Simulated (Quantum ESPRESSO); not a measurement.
# Calculated records

```
Optical response of CaS (Oldhamite)
1.0
     0.00000    2.84300    2.84300
     2.84300    0.00000    2.84300
     2.84300    2.84300    0.00000
Ca S
1 1
Direct
  0.00000 0.00000 0.00000
  0.50000 0.50000 0.50000
# method: DFT, PBE, plane waves with norm-conserving potentials (PseudoDojo), scalar-relativistic, independent-particle optical response without local fields and without the non-local commutator (and 2 further levels or steps)
# program: Quantum ESPRESSO 7.5
# settings of one run: response mesh 11×11×11, line width 0.3 eV, cutoff 70 Ry
# cost: 4 runs, 17 min in all on 4 MPI ranks of Arm Neoverse N1, shared host (the runs of this entry)
# notes: The database entry behind the starting cell differs from later determinations by our own check (0.1 to 0.3 % short, probably kX units). Excitons and phonon-assisted transitions are missing, and so are local fields; PBE gaps are as a rule too small, which pulls the onset down and ε∞ up. epsilon.x leaves out the commutator of the non-local potential, so its intensities are off, as a rule too high.
# electronic dielectric constant ε∞, mean over x, y and z (by symmetry where fewer were run) (independent particles): 6.27
# main peak of Im epsilon, first axis: 6.58 eV
# centre of weight of the strongest loss peak in the window, first axis: 17.0 eV
```

[Machine, clock, banner and «Message from routine» lines are left out of the logs.]

[Logs are printed without paths, hosts, clocks, repeated set-up lines and the standing remarks that a program may print on its own settings, such as how far it seeks lower states.]

[Hosts, paths, dates, database ids (printed as entryN), source tags and the programs' standing remarks are cut or masked in the printed files.]
